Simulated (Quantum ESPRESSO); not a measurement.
# Landau coefficients and spin susceptibility of YFe₂Si₂ from a computed Arrott plot, with a test at a larger moment

A metal close to ferromagnetism answers a magnetic field strongly, and its response is governed by how the energy rises with the moment. For YFe₂Si₂, a layered metal with two iron atoms in its five-atom cell, we ask what susceptibility follows from five computed moments, and whether the same law gives the field and energy at a sixth, larger moment of 1.209 μB that was kept out of the fit.

## From an even energy to a straight line

Let $M$ be the spin moment of a cell, counted in μB. Time reversal turns $M$ into $-M$ and leaves the energy unchanged, so its expansion holds even powers only:

$$E=\tfrac12AM^2+\tfrac14BM^4+\tfrac16CM^6+\dots$$

The field that holds the moment is the derivative of this energy. The approximation is to stop after the second term:

$$h=\frac{dE}{dM}=AM+BM^3 .$$

In a fixed-moment calculation each spin has its own Fermi level. Moving one electron from the lower to the higher level changes $M$ by 2 μB, so $h$ is half the difference of the two levels. Dividing by $M$ gives the Arrott form

$$Y=\frac hM=A+BX,\qquad X=M^2 .$$

A negative $A$ would mean a spontaneous moment with $M_0^2=-A/B$. A positive $A$ makes the state without moment stable against uniform polarisation. Since $h$ is μB times the magnetic induction, the moment gained per tesla is then $\chi=\mu_B/A$ at small $M$.

## The fit

The moments were set, and the fields and energies computed in the local density approximation (LDA) without spin-orbit coupling. The electrons fill the levels by a Fermi–Dirac distribution at a temperature well above that of a room; its thermal energy $kT$ is larger than any energy rise in the tables. Each energy given here is therefore a free energy, with the electrons' entropy term included, and $h$ is the derivative of that free energy. All rows share this one smearing and one mesh of k points.

| quantity | symbol | value | unit | origin |
| --- | --- | --- | --- | --- |
| withheld moment a cell | $M^*$ | 1.209 | μB | setting of the series |
| moment of the last fitted row | $M_l$ | 1.007 | μB | setting of the series |
| energy there, less that without spin polarisation | $E_l$ | 18.27 | meV | computed [1] |

[1] Computed: Quantum ESPRESSO 7.5, DFT, LDA, plane waves with GBRV 1.5 LDA potentials, no spin-orbit coupling.

Constants: $\mu_B$ = 9.2740×10⁻²⁴ J/T; $e$ = 1.6022×10⁻¹⁹ C.

Fitted rows; u = X less its mean, w = Y less its mean; the sums of the last two columns are S_xx and S_xy (computed: Quantum ESPRESSO 7.5, DFT, LDA, plane waves with GBRV 1.5 LDA potentials, no spin-orbit coupling):

| M (μB) | h (meV/μB) | X (μB²) | Y (meV/μB²) | u | w | u² | u·w |
| --- | --- | --- | --- | --- | --- | --- | --- |
| 0.201 | 3.0 | 0.0404 | 14.9 | −0.40584 | −18.46 | 0.16471 | 7.492 |
| 0.403 | 8.4 | 0.1624 | 20.8 | −0.28384 | −12.56 | 0.08057 | 3.565 |
| 0.604 | 18.0 | 0.3648 | 29.8 | −0.08144 | −3.56 | 0.00663 | 0.290 |
| 0.806 | 33.8 | 0.6496 | 41.9 | 0.20336 | 8.54 | 0.04136 | 1.737 |
| 1.007 | 59.8 | 1.0140 | 59.4 | 0.56776 | 26.04 | 0.32235 | 14.784 |
| sum |  | 2.2312 | 166.8 |  |  | 0.61562 | 27.868 |
| mean |  | 0.44624 | 33.36 |  |  |  |  |

The least-squares slope is the ratio of the two sums:

$$B=\frac{S_{xy}}{S_{xx}}=\frac{27.868}{0.61562}=45.27\ \text{meV}/\mu_B^4 .$$

The line passes through the mean point, which fixes the intercept:

$$A=\bar Y-B\bar X=33.36-45.27\times0.44624=13.16\ \text{meV}/\mu_B^2 .$$

Both coefficients are positive. In this calculation, at its high electronic temperature, YFe₂Si₂ has no uniform spontaneous moment, and the moment gets harder to raise as it grows. A staggered order, whose total moment is zero, is a separate question.

Residuals of the line, Y less (intercept + slope × X) (arithmetic):

| X | Y | line | residual |
| --- | --- | --- | --- |
| 0.0404 | 14.9 | 14.99 | −0.09 |
| 0.1624 | 20.8 | 20.51 | 0.29 |
| 0.3648 | 29.8 | 29.67 | 0.13 |
| 0.6496 | 41.9 | 42.57 | −0.67 |
| 1.0140 | 59.4 | 59.06 | 0.34 |

To find the scatter, we square the five residuals, add them, divide by $5-2=3$ and take the root. This gives $s=0.47$ meV/μB². The residuals show no clear arc.

## The susceptibility

With $A$ in meV, the conversion from joules needs the elementary charge and a factor of $10^3$:

$$\chi=\frac{\mu_B}{e}\,\frac{10^3}{A}=\frac{9.2740\times10^{-24}}{1.6022\times10^{-19}}\times\frac{10^3}{13.16}=0.00440\ \mu_B/\text{T a cell}.$$

A laboratory field of 10 T thus induces about 0.044 μB a cell, so small a moment that the cubic term hardly matters. Because $\chi$ varies as $1/A$, a shift of $A$ by the scatter $s$ would change it by about 4 %. That figure describes the fit alone and is not the error of $\chi$. The smearing and the mesh are the same in all five rows, so they can shift $A$ without adding to the scatter. How much $\chi$ would change with a narrower smearing or a denser mesh is not tested here.

## Prediction for the withheld moment

The new point lies at

$$X^*=1.209^2=1.462\ \mu_B^2 ,$$

well beyond the last fitted row. The line gives the field

$$h^*=M^*(A+BX^*)=1.209\,(13.16+45.27\times1.462)=95.9\ \text{meV}/\mu_B .$$

As an induction, written $B^*$ and not to be confused with the slope $B$, this is

$$B^*=\frac{95.9\times10^{-3}\times1.6022\times10^{-19}}{9.2740\times10^{-24}}=1660\ \text{T}.$$

Such a field is a device of the calculation, not a proposal for a magnet.

For the energy, we start from the computed value at the last fitted row and integrate $h$ from there:

$$E^*=E_l+\frac A2\left(X^*-M_l^2\right)+\frac B4\left(X^{*2}-M_l^4\right)$$

$$E^*=18.27+\frac{13.16}{2}\,(1.462-1.007^2)+\frac{45.27}{4}\,(1.462^2-1.007^4).$$

The second term is 2.948 meV and brings the sum to 21.22 meV. The last term adds 12.55 meV, so $E^*=33.8$ meV.

The standard error of $Y$ at the new point grows with its distance from the centre of the data:

$$\sigma_{\rm pred}=s\sqrt{1+\frac15+\frac{(X^*-\bar X)^2}{S_{xx}}}=0.47\sqrt{1+\frac15+1.676}=0.80\ \text{meV}/\mu_B^2 .$$

The calculations are deterministic, so this is a yardstick for misfit and numerical noise, not a probability.

| step | symbol | value | unit |
| --- | --- | --- | --- |
| slope B | $B$ | 45.27 | meV/μB⁴ |
| intercept A | $A$ | 13.16 | meV/μB² |
| scatter about the line | $s$ | 0.47 | meV/μB² |
| X at the withheld moment | $X^*$ | 1.462 | μB² |
| predicted holding field | $h^*$ | 95.9 | meV/μB |
| the same as an induction | $B^*$ | 1660 | T |
| predicted energy, the last row's plus the integral of h | $E^*$ | 33.8 | meV |
| standard error of Y at the withheld row | $\sigma_{\rm pred}$ | 0.80 | meV/μB² |
| spin susceptibility at small moment | $\chi$ | 0.00440 | μB/T a cell |

| quantity | this estimate | held against | unit | estimate less reference |
| --- | --- | --- | --- | --- |
| holding field at the withheld moment | 95.9 | 89.0 (a) | meV/μB | +6.9 (+7.8 %) |
| energy there, less that without spin polarisation | 33.8 | 33.3 (a) | meV | +0.50 |

(a) Full calculation of the withheld moment, by Quantum ESPRESSO 7.5, DFT, LDA, plane waves with GBRV 1.5 LDA potentials, no spin-orbit coupling.

## Where the line fails

The reference is a full calculation of the withheld moment at the same LDA level, with the same smearing and mesh spacing. It therefore tests the truncated law, not LDA or those settings. The predicted field is 7.8 % too high. Expressed in $Y$, the miss is 6.9/1.209, or 5.7 meV/μB², about seven times the standard error.

The energy looks better than it is, because 18.27 meV of it was put in. The part actually predicted is the rise from the last fitted row: 15.5 meV against 15.0 meV, about 3 % too high.

This energy also checks the reference field, since the two are separate outputs. If the error in $h$ grew evenly from nearly zero at the last fitted row to 6.9 meV/μB at the withheld one, it would add about 0.7 meV to the energy. If it grew mostly towards the upper end, it would add less. The observed excess of 0.50 meV fits this picture, so a faulty Fermi level in the reference is an unlikely cause.

The plot itself must bend. Between the last fitted row and the withheld one, the reference rises with a mean slope of roughly 30 meV/μB⁴, against 45 for the line. A single negative $C$ term large enough to do this would already have pulled the last fitted row below the line, yet that row lies above it. We can therefore argue that the bend sets in near the end of the fitted range, too abruptly for one more term of the series. The moment still gets harder to raise: the last two steps, each of about 0.2 μB, take 26 and 29 meV/μB of extra field. From the last fitted row, however, the line's prediction asks for about 36 meV/μB, so the cost grows more slowly than the cubic term demands.

The line is thus a fair summary up to about 1 μB and a poor guide to the field beyond it. The small-moment susceptibility does not depend on that extrapolation, but it does depend on LDA, on the neglect of spin fluctuations, and on the smearing and mesh. It belongs to the high electronic temperature of these rows and should not be read as a low-temperature value.

## The next calculation

The first step for $\chi$ is to repeat the fitted rows with a narrower smearing and, separately, with a denser mesh, to see how far $A$ moves. The step after that is to include the spin fluctuations. Let the moment be $M+m$, with $m$ fluctuating along $M$ and averaging to zero. The quartic energy then gains the term $\tfrac14B\cdot6M^2\langle m^2\rangle$, which raises $A$ by $3B\langle m^2\rangle$. With $B$ positive, $A$ goes up and $\chi$ goes down. The effect can be large: an assumed $\langle m^2\rangle$ of 0.1 μB² would roughly double $A$ and halve the susceptibility, if the fluctuations feel the same $B$ as the uniform moment. The value found here is therefore more likely too high than too low on this account.

Wall times in the study that this comes from, which may hold more runs than are used here (Quantum ESPRESSO's pw.x, SCF, LDA, spin-polarised, YFe2Si2, 5 atoms, k-mesh 10×10×10, cutoff 544.2 eV): 8 runs, 3.1 to 7.4 min each, on 4 MPI ranks of Intel Xeon Platinum 8259CL at 2.50GHz (Skylake/Cascade Lake), shared host.

[Starting structures of one or more of these runs were taken from the Materials Project.]
